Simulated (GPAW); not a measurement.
**Core-hole calculation of the Si K edge in Si2W (P6_222)**

Aim: the dependence of the Si K near-edge features of Si2W (P6_222) on volume.

Calculated with GPAW 26.7.0; X-ray absorption from dipole matrix elements to empty bands, plane-wave PAW LDA, without spin-orbit coupling.

This is a report of a sequence of runs, with most program output left out.

## 1. The structure

Symmetry: P6_222, No. 180, hexagonal system. The conventional cell has a = 4.617 Å, b = 4.617 Å, c = 6.653 Å, α = 90.00°, β = 90.00°, γ = 120.00°. W has 10 Si at 2.59 to 2.69 Å nearest. Nearest to Si lie 5 Si at 2.57 to 2.69 Å and 5 W at 2.59 to 2.69 Å. Farther neighbours are not listed.

Structure file:

```cif
data_structure
_symmetry_space_group_name_H-M 'P 1'
_symmetry_Int_Tables_number 1
_cell_length_a 4.6169
_cell_length_b 4.6169
_cell_length_c 6.6532
_cell_angle_alpha 90.000
_cell_angle_beta 90.000
_cell_angle_gamma 120.000
_cell_volume 122.82
loop_
_atom_site_label
_atom_site_type_symbol
_atom_site_fract_x
_atom_site_fract_y
_atom_site_fract_z
_atom_site_occupancy
W1 W 0.50000 0.00000 0.50000 1
W2 W 0.50000 0.50000 0.83333 1
W3 W 0.00000 0.50000 0.16667 1
Si4 Si 0.32725 0.16363 0.16667 1
Si5 Si 0.83637 0.16363 0.83333 1
Si6 Si 0.16363 0.32725 0.50000 1
Si7 Si 0.67275 0.83637 0.16667 1
Si8 Si 0.16363 0.83637 0.83333 1
Si9 Si 0.83637 0.67275 0.50000 1
```

## 2. Ground state of the crystal

A plain self-consistent run shows whether there is a gap, which decides the set-up of the core-hole run.

Contents of scf.py:

```python
import numpy as np
from ase import Atoms
from ase.parallel import parprint, paropen
from gpaw import GPAW, PW, FermiDirac, Mixer, MixerDif, setup_paths
from gpaw.test import gen
setup_paths.insert(0, '.')
gen('Si', name='nch1s', xcname='LDA', corehole=(1, 0, 0), write_xml=True)
from gpaw.mpi import world
world.barrier()

atoms = Atoms('W3Si6',
    cell=[[4.61685238, 0, 0],
     [-2.30842619, 3.99831145, 0],
     [0, 0, 6.653222]],
    scaled_positions=[[0.5, 0, 0.5],
     [0.5, 0.5, 0.83333333],
     [0, 0.5, 0.16666667],
     [0.327252, 0.163626, 0.16666667],
     [0.836374, 0.163626, 0.83333333],
     [0.163626, 0.327252, 0.5],
     [0.672748, 0.836374, 0.16666667],
     [0.163626, 0.836374, 0.83333333],
     [0.836374, 0.672748, 0.5]],
    pbc=True)
atoms.calc = calc = GPAW(legacy_gpaw=True, mode=PW(430, force_complex_dtype=True), xc='LDA', setups={3: 'nch1s'},
    kpts={'size': (6, 6, 4), 'gamma': True}, occupations=FermiDirac(0.05),
    charge=0, mixer=Mixer(0.1, 5, 50), maxiter=150,
    convergence={'density': 0.0001, 'eigenstates': 1e-6}, txt='scf.txt')
energy = atoms.get_potential_energy() + calc.get_reference_energy()
ef = calc.get_fermi_level()
out = dict(energy=energy, fermi=ef, forces=atoms.get_forces().tolist())
parprint(f'all-electron energy {energy:.4f} eV, Fermi level {ef:.4f} eV')
ev = np.array([[calc.get_eigenvalues(k, s) for k in range(len(calc.get_ibz_k_points()))] for s in range(calc.get_number_of_spins())])
out['homo'], out['lumo'], out['counts'] = ev[ev < ef].max(), ev[ev > ef].min(), sorted(set((ev < ef).sum((0, 2)).tolist()))
out['filled'] = (ev[:, 0] < ef).sum(1).tolist()
import json
with paropen('out.json', 'w') as f:
    json.dump(out, f)
```

The run is started by

```bash
> OMP_NUM_THREADS=1 mpirun -n 4 gpaw python scf.py
```

Wall time 30 s (4 MPI ranks of AMD EPYC 9R14 (Zen 4), shared host); peak memory 0.27 GiB.

The mesh shows no gap, so the system is treated as a metal and the core electron is put at the Fermi level (neutral cell).

## 3. Reference energy of the cell

The photon energy needs a difference of total energies, so the cell and mesh of the coming hole run are first run without a hole.

This run holds the same structure in another cell (γ 120.0 → 60.0°).

scf.py: that of step 2 with these lines changed.

```diff
@@ -11,17 +11,17 @@
 atoms = Atoms('W3Si6',
-    cell=[[4.61685238, 0, 0],
-     [-2.30842619, 3.99831145, 0],
-     [0, 0, 6.653222]],
-    scaled_positions=[[0.5, 0, 0.5],
+    cell=[[-2.30842619, -3.99831145, 0],
+     [-4.61685238, 0, 0],
+     [0, 0, -6.653222]],
+    scaled_positions=[[0, 0.5, 0.5],
+     [0.5, 0, 0.16666667],
      [0.5, 0.5, 0.83333333],
-     [0, 0.5, 0.16666667],
-     [0.327252, 0.163626, 0.16666667],
-     [0.836374, 0.163626, 0.83333333],
-     [0.163626, 0.327252, 0.5],
-     [0.672748, 0.836374, 0.16666667],
-     [0.163626, 0.836374, 0.83333333],
-     [0.836374, 0.672748, 0.5]],
+     [0.836374, 0.836374, 0.83333333],
+     [0.836374, 0.327252, 0.16666667],
+     [0.672748, 0.163626, 0.5],
+     [0.163626, 0.163626, 0.83333333],
+     [0.163626, 0.672748, 0.16666667],
+     [0.327252, 0.836374, 0.5]],
     pbc=True)
 atoms.calc = calc = GPAW(legacy_gpaw=True, mode=PW(430, force_complex_dtype=True), xc='LDA', setups={3: 'nch1s'},
-    kpts={'size': (6, 6, 4), 'gamma': True}, occupations=FermiDirac(0.05),
+    kpts={'size': (6, 6, 4), 'gamma': True}, occupations=FermiDirac(0.1),
     charge=0, mixer=Mixer(0.1, 5, 50), maxiter=150,
```

Elapsed: 28 s, on 4 MPI ranks; peak memory 0.27 GiB; 1.8 min of CPU time.

Reference energy: -1362777.770 eV with the cores included.

## 4. Spectrum with XCH, Si atom 4

The holes are 4.6 Å apart. In GPAW the data set carries the hole's charge, so charge=0 means a charged cell and charge=-1 a neutral one. The excited electron is kept in the cell, where it fills the lowest empty states and screens the hole. After the field has converged, empty bands are computed with the density fixed and the dipole matrix elements are summed.

The absorber has 2 Si at 2.57 Å, 2 W at 2.59 Å, 1 Si at 2.62 Å, 3 W at 2.65 to 2.69 Å, 2 Si at 2.69 Å and 4 Si at 3.17 to 3.23 Å (14-fold, site symmetry 2).

Contents of xas.py:

```python
import numpy as np
from ase import Atoms
from ase.parallel import parprint, paropen
from gpaw import GPAW, PW, FermiDirac, Mixer, MixerDif, setup_paths
from gpaw.test import gen
setup_paths.insert(0, '.')
gen('Si', name='fch1s', xcname='LDA', corehole=(1, 0, 1), write_xml=True)
from gpaw.mpi import world
world.barrier()

atoms = Atoms('W3Si6',
    cell=[[-2.30842619, -3.99831145, 0],
     [-4.61685238, 0, 0],
     [0, 0, -6.653222]],
    scaled_positions=[[0, 0.5, 0.5],
     [0.5, 0, 0.16666667],
     [0.5, 0.5, 0.83333333],
     [0.836374, 0.836374, 0.83333333],
     [0.836374, 0.327252, 0.16666667],
     [0.672748, 0.163626, 0.5],
     [0.163626, 0.163626, 0.83333333],
     [0.163626, 0.672748, 0.16666667],
     [0.327252, 0.836374, 0.5]],
    pbc=True)
atoms.calc = calc = GPAW(legacy_gpaw=True, mode=PW(430, force_complex_dtype=True), xc='LDA', setups={3: 'fch1s'},
    kpts={'size': (6, 6, 4), 'gamma': True}, occupations=FermiDirac(0.1),
    charge=-1, mixer=Mixer(0.1, 5, 50), maxiter=150,
    convergence={'density': 0.0001, 'eigenstates': 1e-6}, txt='scf.txt')
energy = atoms.get_potential_energy() + calc.get_reference_energy()
ef = calc.get_fermi_level()
out = dict(energy=energy, fermi=ef, forces=atoms.get_forces().tolist())
parprint(f'all-electron energy {energy:.4f} eV, Fermi level {ef:.4f} eV')
ev = np.array([[calc.get_eigenvalues(k, s) for k in range(len(calc.get_ibz_k_points()))] for s in range(calc.get_number_of_spins())])
out['homo'], out['lumo'], out['counts'] = ev[ev < ef].max(), ev[ev > ef].min(), sorted(set((ev < ef).sum((0, 2)).tolist()))
out['filled'] = (ev[:, 0] < ef).sum(1).tolist()

from ase.units import Ha
from gpaw.xas import dipole_matrix_elements
nb = int(calc.get_number_of_electrons() / 2) + 91
top, nb = nb, nb + 8 + nb // 12
nscf = calc.fixed_density(kpts={'size': (8, 8, 5), 'gamma': True}, nbands=nb,
    convergence={'bands': top, 'eigenstates': 5e-3}, maxiter=60, txt='nscf.txt')
cell = atoms.cell.array
ops = [cell.T @ U.T @ np.linalg.inv(cell.T) for U in nscf.wfs.kd.symmetry.op_scc]
E = np.arange(-6, 34, 0.1)
fwhm = np.interp(E, [4, 25], [0.9, 3.5])
Y, X, zero, highest = 0, 0, 1e9, 1e9
for spin in range(nscf.get_number_of_spins()):
    wfs = nscf.wfs
    mine = wfs.bd.get_slice()  # this rank's bands
    A = dipole_matrix_elements(wfs.setups[3])
    eps = np.zeros((wfs.kd.nibzkpts, nb))
    d = np.zeros((3, A.shape[1], wfs.kd.nibzkpts, nb), complex)
    for kpt in wfs.kpt_u:
        if kpt.s == spin and 3 in kpt.P_ani:
            eps[kpt.k, mine] = kpt.eps_n * Ha
            d[:, :, kpt.k, mine] = (kpt.weight * wfs.nspins / 2) ** 0.5 * np.inner(A, kpt.P_ani[3])
    world.sum(eps)
    world.sum(d)
    T = np.einsum('amkn,bmkn->abkn', d, d.conj()).real
    T = sum(np.einsum('ai,ijkn,bj->abkn', R, T, R) for R in ops) / len(ops)
    empty = eps > ef
    zero, highest = min(zero, eps[empty].min()), min(highest, eps[:, top - 1].min())
    lines = [(eps, T, empty)] if spin == 0 else lines + [(eps, T, empty)]
for eps, T, empty in lines:
    f = np.einsum('aakn->akn', T).reshape(3, -1)
    x = eps.ravel() - zero
    w = np.interp(x, E, fwhm) / 2.35482
    g = np.exp(-0.5 * ((E[:, None] - x) / w) ** 2) / (w * (2 * np.pi) ** 0.5)
    Y = Y + (f * empty.ravel()) @ g.T
    X = X + (f * ~empty.ravel()) @ g.T
out.update(E=E.round(2).tolist(), xas=Y.tolist(), xes=X.tolist(), zero=zero, valid=highest - zero, nk=len(eps), nb=nb)
for i in range(0, len(E), 10):
    parprint(f'{E[i]:7.2f}', *(f'{v:10.3e}' for v in Y[:, i]))
import json
with paropen('out.json', 'w') as f:
    json.dump(out, f)
```

The run is started by

```bash
> OMP_NUM_THREADS=1 mpirun -n 4 gpaw python xas.py
```

It took 2.2 min on 4 MPI ranks; peak memory 0.71 GiB; 8.7 min of CPU time.

The Si K spectrum, Si atom 4, excited-electron core hole (neutral cell) (energy from the lowest empty level; intensity scaled to a mean of 1 over the first 20 eV; polarised curves are means over the symmetry-equivalent atoms):

```tsv
E (eV)	isotropic	ε ⊥ c	ε ∥ c
-2.0	0.00	0.00	0.00
-1.5	0.00	0.00	0.00
-1.0	0.01	0.00	0.01
-0.5	0.12	0.10	0.17
0.0	0.71	0.62	0.90
0.5	1.39	1.37	1.42
1.0	1.44	1.57	1.17
1.5	1.31	1.41	1.12
2.0	1.24	1.25	1.20
2.5	1.28	1.26	1.32
3.0	1.30	1.26	1.38
3.5	1.28	1.28	1.29
4.0	1.51	1.51	1.51
4.5	1.77	1.79	1.73
5.0	1.85	1.92	1.72
5.5	1.83	1.96	1.57
6.0	1.72	1.88	1.39
6.5	1.43	1.56	1.18
7.0	1.14	1.22	1.00
7.5	0.99	1.04	0.90
8.0	0.95	0.97	0.90
8.5	0.93	0.95	0.90
9.0	0.90	0.91	0.87
9.5	0.86	0.86	0.87
10.0	0.84	0.81	0.91
10.5	0.81	0.75	0.94
11.0	0.76	0.68	0.93
11.5	0.71	0.63	0.89
12.0	0.68	0.60	0.85
12.5	0.68	0.59	0.84
13.0	0.70	0.62	0.87
13.5	0.74	0.66	0.89
14.0	0.75	0.70	0.87
14.5	0.75	0.72	0.81
15.0	0.73	0.72	0.75
15.5	0.71	0.72	0.71
16.0	0.70	0.71	0.68
16.5	0.69	0.70	0.66
17.0	0.68	0.69	0.64
17.5	0.67	0.68	0.63
18.0	0.65	0.67	0.63
18.5	0.64	0.64	0.62
19.0	0.61	0.61	0.61
19.5	0.59	0.58	0.59
20.0	0.56	0.56	0.58
20.5	0.55	0.54	0.58
21.0	0.55	0.53	0.58
21.5	0.56	0.54	0.60
22.0	0.57	0.54	0.62
22.5	0.58	0.55	0.64
23.0	0.59	0.57	0.65
23.5	0.61	0.58	0.67
24.0	0.63	0.60	0.68
24.5	0.65	0.63	0.69
25.0	0.67	0.66	0.70
25.5	0.70	0.69	0.70
26.0	0.72	0.73	0.70
26.5	0.74	0.76	0.70
27.0	0.75	0.78	0.70
27.5	0.76	0.79	0.70
28.0	0.77	0.79	0.71
28.5	0.77	0.79	0.72
29.0	0.77	0.79	0.73
29.5	0.78	0.79	0.74
30.0	0.78	0.80	0.75
30.5	0.79	0.81	0.76
31.0	0.80	0.82	0.77
```

Main maxima below 24 eV (height): 0.8 eV (1.47), 2.8 eV (1.32), 5.1 eV (1.85) and 14.1 eV (0.76). A K edge sees empty p states on the absorber.

The total-energy difference is 1844.49 eV. One term is added: -14.86 eV, since the hole is spin-paired here and a spin-polarised one costs that much less in the free atom (computed apart). The photon energy is then 1829.63 eV. The tabulated edge of the element is 1839 eV. The functional leaves an error in such absolute values: in the free atom LDA prices this hole 7.8 eV below PBE (computed apart), and PBE is itself good to a few eV.

## 5. Reference energy of the cell

The cell changes for the next run, so it gets a reference energy of its own.

The cell differs from the one that the last finished run ended in (a 4.617 → 4.523 Å, b 4.617 → 4.523 Å, c 6.653 → 6.517 Å).

scf.py: that of step 3 with these lines changed.

```diff
@@ -11,5 +11,5 @@
 atoms = Atoms('W3Si6',
-    cell=[[-2.30842619, -3.99831145, 0],
-     [-4.61685238, 0, 0],
-     [0, 0, -6.653222]],
+    cell=[[-2.26130223, -3.91669035, 0],
+     [-4.52260446, 0, 0],
+     [0, 0, -6.51740385]],
     scaled_positions=[[0, 0.5, 0.5],
```

The run is started by

```bash
> OMP_NUM_THREADS=1 mpirun -n 4 gpaw python scf.py
```

Elapsed: 31 s, on 4 MPI ranks; peak memory 0.27 GiB.

Reference energy: -1362777.863 eV with the cores included.

## 6. Spectrum with XCH, Si atom 4

Shorter bonds are expected to push antibonding states and scattering resonances up, and longer ones down; the cell is scaled to test that.

Changed against the first core-hole run: volume scale from 1 to 0.94.

xas.py: that of step 4 with these lines changed.

```diff
@@ -11,5 +11,5 @@
 atoms = Atoms('W3Si6',
-    cell=[[-2.30842619, -3.99831145, 0],
-     [-4.61685238, 0, 0],
-     [0, 0, -6.653222]],
+    cell=[[-2.26130223, -3.91669035, 0],
+     [-4.52260446, 0, 0],
+     [0, 0, -6.51740385]],
     scaled_positions=[[0, 0.5, 0.5],
@@ -38,3 +38,3 @@
 from gpaw.xas import dipole_matrix_elements
-nb = int(calc.get_number_of_electrons() / 2) + 91
+nb = int(calc.get_number_of_electrons() / 2) + 87
 top, nb = nb, nb + 8 + nb // 12
```

The run is started by

```bash
> OMP_NUM_THREADS=1 mpirun -n 4 gpaw python xas.py
```

It took 2.1 min on 4 MPI ranks; peak memory 0.68 GiB.

```tsv
E (eV)	first run	this run
-2.0	0.00	0.00
-1.0	0.01	0.01
0.0	0.71	0.73
1.0	1.44	1.39
2.0	1.24	1.15
3.0	1.30	1.22
4.0	1.51	1.32
5.0	1.85	1.74
6.0	1.72	1.71
7.0	1.14	1.32
8.0	0.95	1.04
9.0	0.90	0.96
10.0	0.84	0.87
11.0	0.76	0.80
12.0	0.68	0.71
13.0	0.70	0.68
14.0	0.75	0.74
15.0	0.73	0.75
16.0	0.70	0.72
17.0	0.68	0.69
18.0	0.65	0.67
19.0	0.61	0.64
20.0	0.56	0.59
21.0	0.55	0.54
22.0	0.57	0.53
23.0	0.59	0.55
24.0	0.63	0.58
25.0	0.67	0.62
26.0	0.72	0.67
27.0	0.75	0.72
28.0	0.77	0.76
29.0	0.77	0.78
30.0	0.78	0.78
31.0	0.80	0.78
```

Against the first run the r.m.s. difference is 7 %. The highest intensity below 16 eV goes from 5.1 eV (1.85) to 5.2 eV (1.75).

The photon energy of the zero moves by +0.06 eV.

## 7. Reference energy of the cell

The cell differs from the one that the last finished run ended in (a 4.523 → 4.570 Å, b 4.523 → 4.570 Å, c 6.517 → 6.586 Å).

scf.py: that of step 5 with these lines changed.

```diff
@@ -11,5 +11,5 @@
 atoms = Atoms('W3Si6',
-    cell=[[-2.26130223, -3.91669035, 0],
-     [-4.52260446, 0, 0],
-     [0, 0, -6.51740385]],
+    cell=[[-2.28510716, -3.9579217, 0],
+     [-4.57021432, 0, 0],
+     [0, 0, -6.58601314]],
     scaled_positions=[[0, 0.5, 0.5],
```

The run is started by

```bash
> OMP_NUM_THREADS=1 mpirun -n 4 gpaw python scf.py
```

The job ended after 29 s (4 MPI ranks; peak memory 0.27 GiB; 1.9 min of CPU time).

Reference energy: -1362777.900 eV with the cores included.

## 8. Spectrum with XCH, Si atom 4

Changed against the first core-hole run: volume scale from 1 to 0.97.

xas.py: that of step 6 with these lines changed.

```diff
@@ -11,5 +11,5 @@
 atoms = Atoms('W3Si6',
-    cell=[[-2.26130223, -3.91669035, 0],
-     [-4.52260446, 0, 0],
-     [0, 0, -6.51740385]],
+    cell=[[-2.28510716, -3.9579217, 0],
+     [-4.57021432, 0, 0],
+     [0, 0, -6.58601314]],
     scaled_positions=[[0, 0.5, 0.5],
@@ -38,3 +38,3 @@
 from gpaw.xas import dipole_matrix_elements
-nb = int(calc.get_number_of_electrons() / 2) + 87
+nb = int(calc.get_number_of_electrons() / 2) + 89
 top, nb = nb, nb + 8 + nb // 12
```

The run is started by

```bash
> OMP_NUM_THREADS=1 mpirun -n 4 gpaw python xas.py
```

The job ended after 2.1 min (4 MPI ranks; peak memory 0.7 GiB).

```tsv
E (eV)	first run	this run
-2.0	0.00	0.00
-1.0	0.01	0.01
0.0	0.71	0.72
1.0	1.44	1.41
2.0	1.24	1.19
3.0	1.30	1.26
4.0	1.51	1.42
5.0	1.85	1.80
6.0	1.72	1.73
7.0	1.14	1.24
8.0	0.95	0.99
9.0	0.90	0.93
10.0	0.84	0.86
11.0	0.76	0.78
12.0	0.68	0.69
13.0	0.70	0.69
14.0	0.75	0.75
15.0	0.73	0.74
16.0	0.70	0.71
17.0	0.68	0.68
18.0	0.65	0.66
19.0	0.61	0.63
20.0	0.56	0.57
21.0	0.55	0.54
22.0	0.57	0.55
23.0	0.59	0.57
24.0	0.63	0.60
25.0	0.67	0.65
26.0	0.72	0.70
27.0	0.75	0.74
28.0	0.77	0.77
29.0	0.77	0.77
30.0	0.78	0.78
31.0	0.80	0.79
```

The scaled spectrum changes by 4 % r.m.s. The highest intensity below 16 eV goes from 5.1 eV (1.85) to 5.2 eV (1.80).

The photon energy of the zero moves by +0.03 eV.

## 9. Reference energy of the cell

The cell differs from the one that the last finished run ended in (a 4.570 → 4.663 Å, b 4.570 → 4.663 Å, c 6.586 → 6.719 Å).

scf.py: that of step 7 with these lines changed.

```diff
@@ -11,5 +11,5 @@
 atoms = Atoms('W3Si6',
-    cell=[[-2.28510716, -3.9579217, 0],
-     [-4.57021432, 0, 0],
-     [0, 0, -6.58601314]],
+    cell=[[-2.33128338, -4.03790127, 0],
+     [-4.66256676, 0, 0],
+     [0, 0, -6.71909977]],
     scaled_positions=[[0, 0.5, 0.5],
```

The run is started by

```bash
> OMP_NUM_THREADS=1 mpirun -n 4 gpaw python scf.py
```

The job ended after 41 s (4 MPI ranks; peak memory 0.28 GiB; 2.7 min of CPU time).

Reference energy: -1362777.501 eV with the cores included.

## 10. Spectrum with XCH, Si atom 4

Changed against the first core-hole run: volume scale from 1 to 1.03.

xas.py: that of step 8 with these lines changed.

```diff
@@ -11,5 +11,5 @@
 atoms = Atoms('W3Si6',
-    cell=[[-2.28510716, -3.9579217, 0],
-     [-4.57021432, 0, 0],
-     [0, 0, -6.58601314]],
+    cell=[[-2.33128338, -4.03790127, 0],
+     [-4.66256676, 0, 0],
+     [0, 0, -6.71909977]],
     scaled_positions=[[0, 0.5, 0.5],
@@ -38,3 +38,3 @@
 from gpaw.xas import dipole_matrix_elements
-nb = int(calc.get_number_of_electrons() / 2) + 89
+nb = int(calc.get_number_of_electrons() / 2) + 93
 top, nb = nb, nb + 8 + nb // 12
```

The run is started by

```bash
> OMP_NUM_THREADS=1 mpirun -n 4 gpaw python xas.py
```

It took 2.3 min on 4 MPI ranks; peak memory 0.72 GiB; 9 min of CPU time.

```tsv
E (eV)	first run	this run
-2.0	0.00	0.00
-1.0	0.01	0.01
0.0	0.71	0.71
1.0	1.44	1.46
2.0	1.24	1.28
3.0	1.30	1.33
4.0	1.51	1.61
5.0	1.85	1.91
6.0	1.72	1.67
7.0	1.14	1.05
8.0	0.95	0.92
9.0	0.90	0.87
10.0	0.84	0.83
11.0	0.76	0.74
12.0	0.68	0.67
13.0	0.70	0.72
14.0	0.75	0.75
15.0	0.73	0.72
16.0	0.70	0.69
17.0	0.68	0.67
18.0	0.65	0.64
19.0	0.61	0.60
20.0	0.56	0.56
21.0	0.55	0.56
22.0	0.57	0.59
23.0	0.59	0.62
24.0	0.63	0.65
25.0	0.67	0.69
26.0	0.72	0.73
27.0	0.75	0.75
28.0	0.77	0.76
29.0	0.77	0.78
30.0	0.78	0.80
31.0	0.80	0.82
```

The scaled spectrum changes by 4 % r.m.s. The highest intensity below 16 eV goes from 5.1 eV (1.85) to 4.9 eV (1.91).

The photon energy of the zero moves by -0.03 eV.

## 11. Cell without a hole, the energy reference

The cell differs from the one that the last finished run ended in (a 4.663 → 4.707 Å, b 4.663 → 4.707 Å, c 6.719 → 6.784 Å).

scf.py: that of step 9 with these lines changed.

```diff
@@ -11,5 +11,5 @@
 atoms = Atoms('W3Si6',
-    cell=[[-2.33128338, -4.03790127, 0],
-     [-4.66256676, 0, 0],
-     [0, 0, -6.71909977]],
+    cell=[[-2.35370094, -4.07672962, 0],
+     [-4.70740189, 0, 0],
+     [0, 0, -6.78371046]],
     scaled_positions=[[0, 0.5, 0.5],
```

The run is started by

```bash
> OMP_NUM_THREADS=1 mpirun -n 4 gpaw python scf.py
```

Wall time 46 s (4 MPI ranks); peak memory 0.28 GiB; 3.1 min of CPU time.

Reference energy: -1362777.113 eV with the cores included.

[end of part 1 of 2]

[Logs are printed without paths, hosts, clocks, repeated set-up lines and the standing remarks that a program may print on its own settings, such as how far it seeks lower states.]

[Hosts, paths, dates, database ids (printed as entryN), source tags and the programs' standing remarks are cut or masked in the printed files.]

[Lists of maxima count a maximum above −3 eV only where it reaches 4 % of the highest in the window and stands out from its surroundings by 2 % of it (1.5 % where it reaches 55 %); shoulders and weaker maxima are passed over, and of the rest the first, up to two pre-edge ones and the few strongest are named.]
